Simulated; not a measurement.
**From PBE to G0W0: TiO2 (Anatase)**

How far does one-shot GW move the PBE gap of TiO2 (Anatase)?

Calculated with an electronic-structure code; PBE, then G0W0 on it, plane waves, PAW.

**What was measured.**

- Gap 3.98 eV: direct quasiparticle gap around Gamma; experiment quoted from earlier work; bulk crystal (anatase, value from earlier experiment) (quoted in “Giant exciton Mott density in anatase TiO2”, 2020, arxiv:2007.10051).

- Gap 3.87 eV: direct optical gap from Tauc plot; UV-vis absorption, Tauc plot; film (thin TiO2 layer grown by atomic layer deposition) (“Development of 2-in-1 Sensors for the Safety Assessment of Lithium-Ion Batteries via Early Detection of Vapors Produced by Electrolyte Solvents”, 2023, pmc:10251352).

- Gap 3.1 eV: optical gap from UV-vis diffuse reflectance, similar for all samples; UV-vis diffuse reflectance; powder (calcined powders, stoichiometric and Ti-deficient) (“Manipulating spin polarization of titanium dioxide for efficient photocatalysis”, 2020, pmc:6972883).

- Gap 3.17 eV: gap from valence band edge and flat band potential; valence-band XPS and Mott-Schottky plots; film (“Enhancement of Titania Photoanode Performance by Sandwiching Copper between Two Titania Layers”, 2020, pmc:7579609).

- Gap 3.19 eV: optical gap from absorption edge; single-beam photoacoustic spectroscopy; powder (commercial TIO-13 powder, 93% anatase, no rutile, 70 m2/g) (“Combined Spectroscopic Methods of Determination of Density of Electronic States: Comparative Analysis of Diffuse Reflectance Spectroelectrochemistry and Reversed Double-Beam Photoacoustic Spectroscopy”, 2021, pmc:8041308).

This is a selection; 13 further reports are not listed.

### 1. Starting point

Symmetry: I4_1/amd, No. 141, tetragonal system. Conventional cell: a = 3.784 Å, b = 3.784 Å, c = 9.515 Å, α = 90.00°, β = 90.00°, γ = 90.00°. Nearest to Ti lie 6 O at 1.93 to 1.98 Å. O has 3 Ti at 1.93 to 1.98 Å nearest. Farther neighbours and most contacts between anions are not listed.

The cell and positions come from the Crystallography Open Database and are kept as given unless a step says otherwise. The default PAW set here is soft_2. Its files were made with PBE.

### 2. Bands along the symmetry lines

Levels along a band path and on the mesh show where this functional puts the band edges.

This step: DFT, PBE, plane waves, PAW.

The input, input.yaml:

```yaml
crystal:
  lattice:
    - [-1.8921, 1.8921, 4.7573]
    - [1.8921, -1.8921, 4.7573]
    - [1.8921, 1.8921, -4.7573]
  atoms:
    - { symbol: Ti, position: [0.0, 0.0, 0.0] }
    - { symbol: Ti, position: [0.75, 0.25, 0.5] }
    - { symbol: O, position: [0.2081, 0.2081, 0.0] }
    - { symbol: O, position: [0.9581, 0.4581, 0.5] }
    - { symbol: O, position: [0.5419, 0.0419, 0.5] }
    - { symbol: O, position: [0.7919, 0.7919, 0.0] }
kpoints:
  mp_grid: { grid: [8, 8, 8] }
  band_path:
    path:
      - [[0.0, 0.0, 0.0], [1.55780494444e-17, 1.376033184161e-17, 0.5], [0.25, 0.25, 0.25], [3.750298782036e-17, 0.5, 3.317600510105e-17], [0.0, 0.0, 0.0], [0.5, 0.5, -0.5], [0.2895464133543, 0.7104535866457, -0.2895464133543]]
      - [[-0.2895464133543, 0.2895464133543, 0.2895464133543], [0.0, 0.0, 0.0]]
      - [[1.55780494444e-17, 1.376033184161e-17, 0.5], [-0.07909282670852, 0.07909282670852, 0.5]]
      - [[0.5, 0.5, -0.07909282670852], [0.5, 0.5, -0.5]]
    npoints: 10
hamiltonian:
  xc: pbe
scf:
  occupations: { method: fermi_dirac, width: 0.02 }
  n_extra_bands: 6
output:
  forces: true
  stress: true
  eigenvalues: true
  write_density: true
  write_potential: true
  elf: true
  volumetric_format: npy
```

Run with:

```sh
> dft run input.yaml --threads 3 --pin off --max-ram 64512MiB --backend cuda --events-out ev --progress --plain --runs-dir out --devices 1 --max-vram 24GiB  # rebuilt from the run's record
```

Numbers of over 12 decimals in the logs are rounded to 6 here.

What it wrote:

```text
scf.n_extra_bands = 6 over 24 filled bands (N_el = 48.0): the run solves 30 bands
GPUs: using 1 of 1 available (devices: 1).
Engine: dft, x86_64-unknown-linux-gnu
Pseudopotentials: kind: paw
Pseudopotential: Ti, paw, valence charge 12, recommended cutoff 420 eV (normal), Ti.paw
Pseudopotential: O, paw, valence charge 6, recommended cutoff 420 eV (normal), O.paw
Functional definition: PBE
  parameter kappa = 0.804
  parameter beta = 0.066725
  exchange = pbe_x(kappa = kappa, mu = beta*pi^2/3)
  correlation = pbe_c(beta = beta)
device memory: the entry about to start is reckoned to put 2.8 GiB on a device that reports 78.6 GiB free (of which the cap on the GPU budget leaves the run 24.0 GiB)
GPU FFT provider: cuFFT
GPU libraries: cuBLAS 13.8.1, cuFFT 12.4.0, cuSOLVER 12.3.2
Crystal: 6 atoms, lattice volume = 68.125 Å³
Basis set: ecut = 420 eV, 1315 PW (Γ), exchange–correlation on 80×80×80 points (8 copies of the dense FFT grid, shifted against one another)
Bands: 30, of which v1, the nominal top of the filled ones, is band 24 counted from 1 (23 counted from 0)
Symmetry: 16 space group operations
Space group: I41/amd (ITA 141), of the structure as read, at distance tolerance 4.1e-5 Å
k-points: 59 of 512
Non-local potential: Ti, projectors of the file, l = 0: 3, l = 1: 2, l = 2: 3, l = 3: 1
Non-local potential: O, projectors of the file, l = 0: 2, l = 1: 2, l = 2: 1
PAW form: soft (Blöchl's): semilocal exchange-correlation on the pseudo side does not see the compensation charge
PAW one-centre angular grid: Ti, 590 points (default); XC on 64 Gauss nodes
PAW one-centre angular grid: O, 110 points (default); XC on 64 Gauss nodes
Initial density: superposition of atomic densities (neutral atoms: chi_scale 0, normalization atom), corrected by the library's trained network
Initial wavefunctions: pseudopotential atomic-orbital guess
GPU buffer pool allocated for 64000 grid points (all kernels)
GPU transforms: local potential and band sums: pruned to the plane-wave sphere, on 40×40×40
Functional: x = pbe(κ = 0.804, μ = 0.219515), c = pbe(β = 0.066725)
SCF iter   1: F=—  HF=-7277.469084 eV  |F-HF|=—  |Δ(HF+E_count)|=         —  Δρ=3.44e-3  dr2=3.14e-3  ethr=1.77e-3  ⟨swp⟩=6.0  Hψ=7380  notcnv=0
preconditioner: auto → none  [insulator: Δε(μ)=2.180 eV  Ē_g=9.666 eV  σ=0.020 eV  W_gap=1.00  n_scr=14 (ndim 8)  ℏωp=25.4 eV  f_vac=0.102  D(μ)=0.00/eV (n_scr^D=0)  ε∞_Penn≈7.9]
SCF iter   2: F=—  HF=-7277.470748 eV  |F-HF|=—  |Δ(HF+E_count)|=   1.66e-3  Δρ=2.63e-3  dr2=3.50e-3  ethr=6.54e-6  ⟨swp⟩=2.9  Hψ=3835  notcnv=0  defer=118
SCF iter   3: F=—  HF=-7277.470727 eV  |F-HF|=—  |Δ(HF+E_count)|=   2.15e-5  Δρ=1.47e-3  dr2=1.02e-3  ethr=6.54e-6  ⟨swp⟩=2.0  Hψ=2819  notcnv=0  defer=118
SCF iter   4: F=—  HF=-7277.470922 eV  |F-HF|=—  |Δ(HF+E_count)|=   1.95e-4  Δρ=6.34e-4  dr2=1.78e-4  ethr=2.11e-6  ⟨swp⟩=2.3  Hψ=2050  notcnv=0  defer=118
SCF iter   5: F=—  HF=-7277.470918 eV  |F-HF|=—  |Δ(HF+E_count)|=   4.10e-6  Δρ=1.30e-4  dr2=6.88e-6  ethr=3.70e-7  ⟨swp⟩=2.0  Hψ=2196  notcnv=0  defer=118
SCF iter   6: F=—  HF=-7277.470787 eV  |F-HF|=—  |Δ(HF+E_count)|=   1.31e-4  Δρ=1.32e-5  dr2=5.20e-8  ethr=2.08e-10  ⟨swp⟩=12.9  Hψ=17979  notcnv=0
SCF iter   7: F=-7277.470787 eV  HF=-7277.470787 eV  |F-HF|=2.18e-11  |Δ(HF+E_count)|=   5.02e-8  Δρ=1.38e-6  dr2=6.33e-10  ethr=1.08e-10  ⟨swp⟩=5.7  Hψ=10407  notcnv=0
SCF 1 converged in 7 iterations: F = -7277.470787 eV  dr2 = 6.33e-10
  greatest PAW one-centre occupation: 0.999 electrons in one spin orbital (limit 2), on the Ti atom at site 1 (counted from 0), in its partial waves of l = 0
device memory: the entry about to start is reckoned to put 3.3 GiB on a device that reports 74.8 GiB free (of which the cap on the GPU budget leaves the run 24.0 GiB)
NSCF: frozen V_eff on 94 k-points, pencils in batches of 32, up to order 132
SCF converged after 7 iterations
Free energy (F): -7277.470787 eV
Harris-Foulkes:  -7277.470787 eV  (|F-HF|=2.18e-11)
Internal energy: -7277.470787 eV  (E = F + TS)
E sigma→0 (E₀):  -7277.470787 eV
Fermi energy:    8.398127 eV
--- Per-component energies (eV) ---
  E_band       = -455.209202
  E_kinetic    = 1248.479988
  E_local      = -3570.337232  (includes V_loc(G=0)·N_el)
  E_nonlocal   = 196.560395
  E_hartree    = 1385.286831
  E_xc         = -492.965163
  E_vxc        = -624.309414  (∫ρ·V_xc dr)
  E_paw        = -2722.310112  (= ΣΔE_a)
  E_vpaw       = -476.186265  (= ΣTr[D̂ρ^β])
  E_aug_tail   = 0.010058  (compensation charges beyond the density's cutoff)
  E_ewald      = -3322.195552
  E_smearing   = -0.000000  (= −TS)
  E_closure    = 0.000000  (closes the sum)
  Σ components = -7277.470787   (vs F -7277.470787, Δ=0.00e0)
--- Forces (eV/Å), atoms counted from 1 ---
  atom   1  Ti    -0.00000000     0.00000000    -0.00000000
  atom   2  Ti     0.00000000     0.00000000     0.00000000
  atom   3  O      0.00000000    -0.00000000     0.10209762
  atom   4  O     -0.00000000     0.00000000     0.10209762
  atom   5  O     -0.00000000    -0.00000000    -0.10209762
  atom   6  O      0.00000000    -0.00000000    -0.10209762
  max |Σ_I F_I| component: 4.16e-17 eV/Å
--- Stress (GPa, compression-positive) ---
        4.738741      -0.000000       0.000000
       -0.000000       4.738741      -0.000000
        0.000000      -0.000000       6.028904
  P = ⅓ Tr σ = 5.1688 GPa (51.688 kbar)
--- Band table (eV; the first three rows and the last of 59) ---
  k-point 0: bands = [... 20 lower, 6.5768, 6.5768, 6.8602, 6.8602, 9.4571, 10.1978, 11.3380, 11.3380, ... 2 higher]
  k-point 1: bands = [... 20 lower, 6.2459, 6.2518, 6.6209, 7.0270, 10.0698, 10.2790, 10.7822, 11.1137, ... 2 higher]
  k-point 2: bands = [... 20 lower, 5.4957, 6.3712, 6.7340, 7.0822, 10.3252, 10.4758, 10.8549, 11.0811, ... 2 higher]
  k-point 58: bands = [... 20 lower, 6.0736, 6.0736, 7.2096, 7.2096, 9.8145, 9.8145, 11.1182, 11.1182, ... 2 higher]
```

Run time: 6.9 s. Hardware: 1 × NVIDIA H100 80GB HBM3 (shared by 3 runs) with 3 threads of AMD EPYC 7R13 (Zen 3), shared host; peak memory 1.1 GiB; 6.1 s of CPU time.

Numbers from this step:

```
pressure             : 5.169 GPa
filled bands         : 24
gap                  : 2.121 eV
valence top at       : k = (0.000, 0.000, 0.450)
conduction bottom at : Γ
least direct gap     : 2.463 eV
```

Over mesh and path the gap is 2.121 eV, from k = (0.000, 0.000, 0.450) to k = Γ. The least direct gap found is 2.463 eV, at k = (0.250, 0.250, -0.250). On the 8×8×8 mesh alone the same run gives 2.165 eV, so that mesh misses an edge of PBE: 2.165 − 2.121 = +0.044 eV. The pressure in this cell is 5 GPa; the cell is kept.

The electronic bands at the labelled points (eV, zero at the top of the highest nominally filled band):

```
     point  band 21  band 22  band 23  band 24  band 25  band 26  band 27  band 28
         Γ    -0.76    -0.76    -0.48    -0.48     2.12     2.86     4.00     4.00
   halfway    -1.84    -0.96    -0.60    -0.25     2.99     3.14     3.52     3.75
         X    -2.06    -2.06    -0.05    -0.05     3.36     3.36     3.83     3.83
   halfway    -1.81    -1.81    -0.14    -0.14     3.43     3.43     3.77     3.77
         P    -1.59    -1.59    -0.25    -0.25     3.58     3.58     3.62     3.62
   halfway    -1.89    -0.97    -0.60    -0.36     3.16     3.29     3.69     3.72
         N    -1.97    -0.96    -0.84    -0.64     3.25     3.56     3.58     3.68
   halfway    -1.35    -0.80    -0.78    -0.52     2.97     3.24     3.34     3.61
         Γ    -0.76    -0.76    -0.48    -0.48     2.12     2.86     4.00     4.00
   halfway    -1.07    -1.07    -0.24    -0.24     2.22     2.75     3.84     3.84
         M    -1.26    -1.26    -0.13    -0.13     2.48     2.48     3.78     3.78
   halfway    -1.31    -0.71    -0.61    -0.56     2.74     3.21     3.42     3.55
         S    -1.19    -0.94    -0.91    -0.82     3.22     3.49     3.58     3.63
jump to S0    -1.19    -0.94    -0.91    -0.82     3.22     3.49     3.58     3.63
   halfway    -1.49    -0.92    -0.82    -0.57     3.13     3.32     3.34     3.64
         Γ    -0.76    -0.76    -0.48    -0.48     2.12     2.86     4.00     4.00
 jump to X    -2.06    -2.06    -0.05    -0.05     3.36     3.36     3.83     3.83
   halfway    -2.02    -2.02    -0.06    -0.06     3.35     3.35     3.82     3.82
         R    -1.91    -1.91    -0.09    -0.09     3.33     3.33     3.77     3.77
 jump to G    -1.91    -1.91    -0.09    -0.09     3.33     3.33     3.77     3.77
   halfway    -1.09    -1.09    -0.53    -0.53     3.06     3.06     3.55     3.55
         M    -1.26    -1.26    -0.13    -0.13     2.48     2.48     3.78     3.78
```

Electrostatic potential energy in the ac plane of the conventional cell at fractional y = 0.000, with atoms of Ti and O within 0.2 Å of it. With pseudopotentials it is smooth inside the atoms' cores, unlike the true potential.

Ten even steps from '_' (-36 eV) to '@' (14 eV), each cell a mean:
```
__..::++**::______==##==::..
----++####--____..++%%**==--
####%%%%%%##**++**%%%%%%%%##
::==##%%%%**++++**##%%%%**--
____==##++--....::==**##::__
__..++##--..____..::++##--__
**##%%##==::..__..::++%%%%##
@@@@@@%%**==------++##%%@@@@
@@@@@@@@%%%%######%%%%@@@@@@
@@@@@@@@@@**--::==##@@@@@@@@
@@@@@@@@%%::______==@@@@@@@@
@@@@@@@@%%==..__..**@@@@@@@@
@@@@@@@@@@%%##**##@@@@@@@@@@
@@@@@@@@@@@@@@@@@@@@@@@@@@@@
@@@@@@@@@@@@@@@@@@@@@@@@@@@@
@@@@@@@@@@@@@@@@@@@@@@@@@@@@
@@@@@@@@@@@@@@@@@@@@@@@@@@@@
--++%%@@@@@@@@@@@@@@@@@@##==
____==@@@@@@@@@@@@@@@@%%::__
__..**@@@@@@@@@@@@@@@@%%==__
++**%%@@@@@@@@@@@@@@@@@@%%**
++**##%%@@@@@@@@@@@@%%%%**++
..::==**%%@@@@@@@@@@%%++--..
__..::++##**==--++####--..__
```
Columns run along a (3.8 Å; values clipped at the 3rd and 97th percentile), rows up along c (9.5 Å), edges of the conventional cell, whose origin can differ from the input's. Atoms in or near the plane, at fractional coordinates: Ti at (0.00, 0.00), Ti at (0.50, 0.75), O at (0.00, 0.21), O at (0.50, 0.96), O at (0.50, 0.54), O at (0.00, 0.79).

ELF in the ac plane of the conventional cell at fractional y = 0.000, with atoms of Ti and O within 0.2 Å of it. It is the smooth field of the valence electrons, not physical close to the nuclei.

Ten even steps from '0' (0.01) to '9' (0.81), each cell a mean:
```
46527975894365
64227987895135
54214688762234
99831234311589
58952466632797
79944631563698
99624754662389
65201456530135
10013455442001
00158999997300
00269975898510
00169987998400
00036899985100
00002456531000
00000011100000
32100000000022
87630000001468
99962000014899
58984100026997
79984100026998
88752000013688
43210122210134
66412578741256
15725999983473
```
Columns run along a (3.8 Å), rows up along c (9.5 Å), edges of the conventional cell, whose origin can differ from the input's. Atoms in or near the plane, at fractional coordinates: Ti at (0.00, 0.00), Ti at (0.50, 0.75), O at (0.00, 0.21), O at (0.50, 0.96), O at (0.50, 0.54), O at (0.00, 0.79).

(Continued in part 2 of 2.)

[Paths, hosts, dates, memory and timing lines, banners, echoed tables and standing remarks are left out of the program output.]

[Logs are printed without paths, hosts, clocks, repeated set-up lines and the standing remarks that a program may print on its own settings, such as how far it seeks lower states.]

[Runs of the session that timed out or met a known fault of the program may be left out.]

[Cells called generated may have been cut or substituted from an entry of the Crystallography Open Database or the Materials Project.]

[Hosts, paths, dates, database ids (printed as entryN), source tags and the programs' standing remarks are cut or masked in the printed files.]

[Where an RPA ε∞ is given, it is that of the G0W0 mesh and is not shown converged in it. Names of k-points follow the symmetry that the program found, which can be lower than the space group named. Band edges on a path are those of the sampled points; other points can move an edge, and change direct to indirect where valleys lie close.]

[Hybrid gaps are those of their k-mesh and are not shown converged in it.]
